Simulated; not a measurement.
# SrGe2N2 (model structure): convergence and level of theory in optics

How far do the settings move the optical read-outs of SrGe2N2 (model structure)? The structure is a model built here, which may or may not match a known phase.

Method: DFT, PBE, plane-wave PAW, default files, scalar-relativistic, independent-particle optical response without local fields.

## (1) The structure

The cell holds 5 atoms: 1 Sr, 2 Ge and 2 N. Cell: a = 3.316 Å, b = 3.316 Å, c = 34.551 Å, α = 90.0°, β = 90.0°, γ = 120.0°. All Pb replaced by Ge in a single layer of SrPb2N2. Vacuum lies along c. The height across the vacuum is the one that the program set for its solve, not the one typed.

## (2) Relaxation

Spectra hang on bond lengths, so the cell is first brought to its minimum.

This step: DFT, PBE, plane-wave PAW, default files, scalar-relativistic, relaxation.

Contents of input.yaml:

```yaml
crystal:
  lattice:
    - [3.31588164, 0.0, 0.0]
    - [-1.65794083, 2.87163774, 0.0]
    - [0.0, 0.0, 21.80736046]
  atoms:
    - { symbol: Sr, position: [0.66666667, 0.33333333, 0.5] }
    - { symbol: Ge, position: [0.0, 0.0, 0.37675559] }
    - { symbol: Ge, position: [0.33333333, 0.66666667, 0.62324441] }
    - { symbol: "N", position: [0.0, 0.0, 0.5693764] }
    - { symbol: "N", position: [0.33333333, 0.66666667, 0.4306236] }
  periodic: [true, true, false]
kpoints:
  mp_grid: { grid: [9, 9, 1] }
scf:
  occupations: { method: fermi_dirac, width: 0.05 }
hamiltonian:
  xc: pbe
  pseudopotentials: { kind: paw }
output:
  forces: true
  stress: true
relax:
  f_tol: 0.02
  max_steps: 50
  cell: {}
```

Run with:

```sh
> dft run input.yaml --threads 4 --pin off --max-ram 8192MiB --backend cpu --events-out ev --progress --plain --runs-dir out
```

Numbers of over 12 decimals in the logs are rounded to 6 here.

The program printed:

```text
[...]
cell:  # Å, volume = 322.7660 Å³
    - [3.284363, 5.718623218909308e-9, 0]
    - [-1.642181, 2.844342, 0]
    - [0, 0, 34.550541]
  atoms:
    - { symbol: Sr, position: [0.666667, 0.333333, 0.315586] }
    - { symbol: Ge, position: [-8.310378598972251e-18, -2.240579172276388e-17, 0.233715] }
    - { symbol: Ge, position: [0.333333, 0.666667, 0.397457] }
    - { symbol: N, position: [-5.913337595486661e-18, -2.4802832711791532e-17, 0.366059] }
    - { symbol: N, position: [0.333333, 0.666667, 0.265113] }
[key lines of the parts left out:]
SCF converged after 8 iterations
Free energy (F): -12902.518805 eV
Fermi energy:    -4.801312 eV
P = ½ c Tr σ = -0.0279 N/m
```

Run time: 12 s. Hardware: 4 threads of Arm Neoverse V2, shared host; peak memory 0.68 GiB; 44 s of CPU time.

With the open boundary the program solves in a cell lengthened to 34.6 Å along the normal; volumes below are of that cell.

Step by step:

```tsv
step	energy less that of the first step (eV)	largest force component (eV/Å)	volume (Å³)
1	0.0000	2.0604	328.99
2	-0.3626	0.2277	332.67
3	-0.3427	0.7613	318.99
4	-0.3944	0.0769	321.96
5	-0.3946	0.0177	322.90
6	-0.3947	0.0007	322.77
7*	-0.3927	0.0007	322.77
```

Relaxation steps marked * repeat the geometry before them on a plane-wave basis chosen anew for their cell, so energy and pressure can jump there. Relaxation step 3 was tried and not accepted.

The run keeps the 12 symmetry operations that it works with, so distortions that break them were not tested.

```tsv
cell as run	before	after	change
a (Å)	3.316	3.284	-1.0 %
b (Å)	3.316	3.284	-1.0 %
```

The atoms that moved most (Å, along periodic axes as changes of fractional coordinates times the final cell, across vacuum about the mean position):

```tsv
atom	dx	dy	dz	length
N4	0.000	0.000	0.231	0.231
N5	0.000	0.000	-0.231	0.231
Ge2	0.000	0.000	-0.141	0.141
Ge3	0.000	0.000	0.141	0.141
```

The relaxed structure:

```cif
data_structure
_symmetry_space_group_name_H-M 'P 1'
_symmetry_Int_Tables_number 1
_cell_length_a 3.2844
_cell_length_b 3.2844
_cell_length_c 34.5505
_cell_angle_alpha 90.000
_cell_angle_beta 90.000
_cell_angle_gamma 120.000
_cell_volume 322.77
loop_
_atom_site_label
_atom_site_type_symbol
_atom_site_fract_x
_atom_site_fract_y
_atom_site_fract_z
_atom_site_occupancy
Sr1 Sr 0.66667 0.33333 0.31559 1
Ge2 Ge 0.00000 0.00000 0.23372 1
Ge3 Ge 0.33333 0.66667 0.39746 1
N4 N 0.00000 0.00000 0.36606 1
N5 N 0.33333 0.66667 0.26511 1
```

The relaxation ends with a largest force component of 6.9e-4 eV/Å.

## (3) Spectrum

With the density converged, the vertical transitions are summed over the zone.

This step: DFT, PBE, plane-wave PAW, default files, scalar-relativistic, independent-particle optical response without local fields.

Contents of input.yaml:

```yaml
crystal:
  lattice:
    - [3.2843628751, 5.7e-09, 0.0]
    - [-1.6421814425, 2.8443416822, 0.0]
    - [0.0, 0.0, 20.66]
  atoms:
    - { symbol: Sr, position: [0.6666666667, 0.3333333333, 0.5] }
    - { symbol: Ge, position: [0.0, 0.0, 0.363083812] }
    - { symbol: Ge, position: [0.3333333333, 0.6666666667, 0.636916188] }
    - { symbol: "N", position: [0.0, 0.0, 0.584407828] }
    - { symbol: "N", position: [0.3333333333, 0.6666666667, 0.415592172] }
kpoints:
  mp_grid: { grid: [9, 9, 1] }
scf:
  occupations: { method: fixed }
hamiltonian:
  xc: pbe
  pseudopotentials: { kind: paw }
output:
  optics:
    e_range: [0, 15]
    de: 0.05
    sigma: 0.15
    nscf_kmesh: { grid: [15, 15, 1] }
    bands: { spectra_wanted_up_to: 15 }
```

The program printed:

```text
[...]
Crystal: 5 atoms, lattice volume = 193.003 Å³
Basis set: ecut = 420 eV, 3837 PW (Γ)
Bands: 29, of which v1, the nominal top of the filled ones, is band 24 counted from 1 (23 counted from 0)
[...]
k-points: 12 of 81
[...]
SCF 1 converged in 11 iterations: F = -12902.518761 eV  dr2 = 2.10e-12
[...]
SCF converged after 11 iterations
Free energy (F): -12902.518761 eV
[...]
Fermi energy:    0.685026 eV
[...]
(head of the table of spectra)
# eps_inf(xx yy zz) = 4.662034 4.662034 3.652836
# eps_inf_bands = all
# eps_inf_summed_bands(xx yy zz) = 4.630423 4.630423 3.620669
# eps_inf_completed(xx yy zz) = 4.662034 4.662034 3.652836
# k_sum = mesh_cells
# eps2_relative_error = 0.0009
# eps_inf_relative_error = 0.0038
# f_sum_n_eff(xx yy zz) = 23.949322 23.949322 23.864301 of n_electrons = 48.000000
# f_sum_n_eff_momentum_only(xx yy zz) = 25.194576 25.194576 25.054376
# n_bands = 72
# n_bands_set_by = photon_energy
# valid_up_to_ev = 21.568435
# evaluated_top_ev = 58.600000
# all_electron_strengths = true
# band_completion = completed
# lanczos_steps = 8
# wanted_up_to_ev = 15.000000
# change_inside_cells = 0.0006 (estimated)
```

It took 23 s on 4 threads; peak memory 1.2 GiB.

Numbers from this step:

* static polarisability along x: 6.021 Å
* onset (0.5 % absorbance, or the direct gap if higher): 2.523 eV
* strongest absorbance peak: 4.962 eV
* peak absorbance: 26.11 %
* least direct gap on the mesh: 1.952 eV
* bands summed: 72
* spectra valid up to: 21.57 eV
* program's estimate of the k-sum error in Im epsilon: 0.09 %
* electrons in the f-sum: 23.95

The absorbance of the free sheet, E ∥ x or y has structure finer than the step of the table below, so its rows give means over 0.5 eV, whole bins alone (the curve runs from 0 to 15 eV). Peaks (eV: height): 3.85: 22.3, 4.95: 26.1, 5.80: 25.2, 6.60: 23.7.

Table of absorbance of the free sheet, E ∥ x or y by photon energy; means over each step:

photon energy (eV), absorbance of the free sheet, E ∥ x or y (%) and a bar:
```
      1.5        0.0 
      2.0        0.1 
      2.5        0.9 #
      3.0        9.2 ###########
      3.5       19.9 #########################
      4.0       20.5 #########################
      4.5       17.5 ######################
      5.0       24.2 ##############################
      5.5       22.9 ############################
      6.0       20.7 ##########################
      6.5       19.7 ########################
      7.0       15.4 ###################
      7.5       14.5 ##################
      8.0       11.3 ##############
      8.5        9.7 ############
      9.0        8.6 ###########
      9.5        9.8 ############
     10.0        8.7 ###########
     10.5        5.7 #######
     11.0        4.3 #####
     11.5        4.6 ######
     12.0        5.0 ######
     12.5        4.9 ######
     13.0        5.4 #######
     13.5        4.2 #####
     14.0        4.6 ######
     14.5        4.1 #####
```

## (4) Spin-orbit coupling

Spin-orbit coupling splits p, d and f bands, most on heavy atoms, and doubles the states to solve for.

This step: DFT, PBE, plane-wave PAW, default files, with spin-orbit coupling, independent-particle optical response without local fields.

Changes to input.yaml since step 3:

```diff
@@ -17,3 +17,6 @@
   xc: pbe
-  pseudopotentials: { kind: paw }
+  pseudopotentials: { kind: paw_fr }
+magnetization:
+  noncollinear: true
+  spin_orbit: true
 output:
```

The program printed:

```text
[...]
Crystal: 5 atoms, lattice volume = 193.003 Å³
Basis set: ecut = 420 eV, 3837 PW (Γ)
Bands: 58, of which v1, the nominal top of the filled ones, is band 48 counted from 1 (47 counted from 0)
[...]
k-points: 12 of 81
[...]
SCF 1 converged in 13 iterations: F = -12903.325995 eV  dr2 = 5.86e-12
[...]
SCF converged after 13 iterations
Magnetization: |M| = 0.0000 μB,  M = (+0.0000, +0.0000, +0.0000) μB
[...]
Free energy (F): -12903.325995 eV
[...]
Fermi energy:    0.684103 eV
[...]
(head of the table of spectra)
# eps_inf(xx yy zz) = 4.663725 4.663725 3.652765
# eps_inf_bands = all
# eps_inf_summed_bands(xx yy zz) = 4.631310 4.631310 3.619877
# eps_inf_completed(xx yy zz) = 4.663725 4.663725 3.652765
# k_sum = mesh_cells
# eps2_relative_error = 0.0009
# eps_inf_relative_error = 0.0038
# f_sum_n_eff(xx yy zz) = 23.856185 23.856185 23.782572 of n_electrons = 48.000000
# f_sum_n_eff_momentum_only(xx yy zz) = 25.125255 25.125255 24.995290
# n_bands = 142
# n_bands_set_by = photon_energy
# valid_up_to_ev = 21.472052
# evaluated_top_ev = 58.550000
# all_electron_strengths = true
# band_completion = completed
# lanczos_steps = 8
# wanted_up_to_ev = 15.000000
# change_inside_cells = 0.0007 (estimated)
```

The job ended after 3.9 min (4 threads; peak memory 2.2 GiB; 14 min of CPU time).

Numbers from this step:

```
static polarisability along x                         : 6.023 Å
onset (0.5 % absorbance, or the direct gap if higher) : 2.519 eV
strongest absorbance peak                             : 4.961 eV
peak absorbance                                       : 26.13 %
least direct gap on the mesh                          : 1.949 eV
bands summed                                          : 142
spectra valid up to                                   : 21.47 eV
electrons in the f-sum                                : 23.86
```

The absorbance of the free sheet has structure finer than the step of the table below, so its rows give means over 0.5 eV, whole bins alone (the curve runs from 0 to 15 eV). Peaks (eV: height): base run 3.85: 22.3, 4.95: 26.1, 5.80: 25.2, 6.60: 23.7; spin-orbit coupling 3.85: 22.3, 4.95: 26.1, 5.80: 25.2, 6.60: 23.7.

The runs together. Absorbance of the free sheet against photon energy; means over each step:

```tsv
photon energy (eV)	base run (%)	spin-orbit coupling (%)
1.5	0.00105	0.00112
2.0	0.139	0.147
2.5	0.887	0.909
3.0	9.24	9.27
3.5	19.9	19.9
4.0	20.5	20.5
4.5	17.5	17.6
5.0	24.2	24.2
5.5	22.9	22.9
6.0	20.7	20.7
6.5	19.7	19.6
7.0	15.4	15.4
7.5	14.5	14.5
8.0	11.3	11.3
8.5	9.71	9.68
9.0	8.62	8.66
9.5	9.80	9.82
10.0	8.72	8.72
10.5	5.70	5.69
11.0	4.32	4.33
11.5	4.63	4.63
12.0	5.02	5.02
12.5	4.95	4.95
13.0	5.38	5.38
13.5	4.18	4.19
14.0	4.63	4.63
14.5	4.14	4.14
```

The static polarisability stays at 6.02 Å, the least direct gap stays at 1.95 eV, the onset stays at 2.52 eV and the strongest peak stays at 4.96 eV, at 10 times the base run's time.

## (5) Coarser mesh, 6×6×1

The spectrum is a sum over the zone, so the mesh is the first thing to converge.

This step: DFT, PBE, plane-wave PAW, default files, scalar-relativistic, independent-particle optical response without local fields.

Changes to input.yaml since step 4:

```diff
@@ -17,6 +17,3 @@
   xc: pbe
-  pseudopotentials: { kind: paw_fr }
-magnetization:
-  noncollinear: true
-  spin_orbit: true
+  pseudopotentials: { kind: paw }
 output:
@@ -26,3 +23,3 @@
     sigma: 0.15
-    nscf_kmesh: { grid: [15, 15, 1] }
+    nscf_kmesh: { grid: [6, 6, 1] }
     bands: { spectra_wanted_up_to: 15 }
```

The program printed:

```text
[...]
Crystal: 5 atoms, lattice volume = 193.003 Å³
Basis set: ecut = 420 eV, 3837 PW (Γ)
Bands: 29, of which v1, the nominal top of the filled ones, is band 24 counted from 1 (23 counted from 0)
[...]
k-points: 12 of 81
[...]
SCF 1 converged in 11 iterations: F = -12902.518761 eV  dr2 = 2.10e-12
[...]
SCF converged after 11 iterations
Free energy (F): -12902.518761 eV
[...]
Fermi energy:    0.685026 eV
[...]
(head of the table of spectra)
# eps_inf(xx yy zz) = 4.661311 4.661311 3.652430
# eps_inf_bands = all
# eps_inf_summed_bands(xx yy zz) = 4.629578 4.629578 3.620198
# eps_inf_completed(xx yy zz) = 4.661311 4.661311 3.652430
# k_sum = mesh_cells
# eps2_relative_error = 0.0014
# eps_inf_relative_error = 0.0039
# f_sum_n_eff(xx yy zz) = 23.957158 23.957158 23.870391 of n_electrons = 48.000000
# f_sum_n_eff_momentum_only(xx yy zz) = 25.189922 25.189922 25.058285
# n_bands = 72
# n_bands_set_by = photon_energy
# valid_up_to_ev = 21.564324
# evaluated_top_ev = 58.750000
# all_electron_strengths = true
# band_completion = completed
# lanczos_steps = 8
# wanted_up_to_ev = 15.000000
# change_inside_cells = 0.0014 (estimated)
```

Elapsed: 8.8 s, on 4 threads; peak memory 0.82 GiB.

Numbers from this step:

```
static polarisability along x                         : 6.019 Å
onset (0.5 % absorbance, or the direct gap if higher) : 2.523 eV
strongest absorbance peak                             : 4.962 eV
peak absorbance                                       : 26.11 %
least direct gap on the mesh                          : 1.934 eV
bands summed                                          : 72
spectra valid up to                                   : 21.56 eV
program's estimate of the k-sum error in Im epsilon   : 0.14 %
electrons in the f-sum                                : 23.96
```

The absorbance of the free sheet has structure finer than the step of the table below, so its rows give means over 0.5 eV, whole bins alone (the curve runs from 0 to 15 eV). Peaks (eV: height): base run 3.85: 22.3, 4.95: 26.1, 5.80: 25.2, 6.60: 23.7; coarser mesh, 6×6×1 3.85: 22.3, 4.95: 26.1, 5.80: 25.2, 6.60: 23.7.

The runs together. Absorbance of the free sheet against photon energy; means over each step:

```tsv
photon energy (eV)	base run (%)	coarser mesh, 6×6×1 (%)
1.5	0.00105	0.00105
2.0	0.139	0.139
2.5	0.887	0.888
3.0	9.24	9.23
3.5	19.9	19.9
4.0	20.5	20.5
4.5	17.5	17.5
5.0	24.2	24.2
5.5	22.9	22.9
6.0	20.7	20.8
6.5	19.7	19.6
7.0	15.4	15.5
7.5	14.5	14.5
8.0	11.3	11.3
8.5	9.71	9.71
9.0	8.62	8.62
9.5	9.80	9.80
10.0	8.72	8.72
10.5	5.70	5.70
11.0	4.32	4.32
11.5	4.63	4.63
12.0	5.02	5.02
12.5	4.95	4.95
13.0	5.38	5.37
13.5	4.18	4.18
14.0	4.63	4.63
14.5	4.14	4.14
```

The static polarisability stays at 6.02 Å, the least direct gap goes from 1.95 to 1.93 eV, the onset stays at 2.52 eV and the strongest peak stays at 4.96 eV, in 39 % of the base run's time.

## (6) One more variant

In this try the input is made faulty on purpose, to show what that does.

Changes to input.yaml since step 5:

```diff
@@ -15,2 +15,3 @@
   occupations: { method: fixed }
+  max_iter: 60
 hamiltonian:
@@ -20,6 +21,6 @@
   optics:
-    e_range: [0, 15]
+    e_range: [-5, 10]
     de: 0.05
     sigma: 0.15
-    nscf_kmesh: { grid: [6, 6, 1] }
+    nscf_kmesh: { grid: [15, 15, 1] }
     bands: { spectra_wanted_up_to: 15 }
```

The program printed:

```text
Error: invalid value for `output.optics.e_range`: [-5, 10] eV must have 0 ≤ e_min (photon energies)
```

Elapsed: 0.04 s, on 4 threads; peak memory 0.078 GiB.

The run ended with an error.

The program's message: “Error: invalid value for `output.optics.e_range`: [-5, 10] eV must have 0 ≤ e_min (photon energies)”

The change that led to it: output.optics.e_range = [-5, 10].

The cure is to go back to the base run's input.

[end of part 1 of 2]

[Logs are printed without paths, hosts, clocks, repeated set-up lines and the standing remarks that a program may print on its own settings, such as how far it seeks lower states.]

[Hosts, paths, dates, database ids (printed as entryN), source tags and the programs' standing remarks are cut or masked in the printed files.]
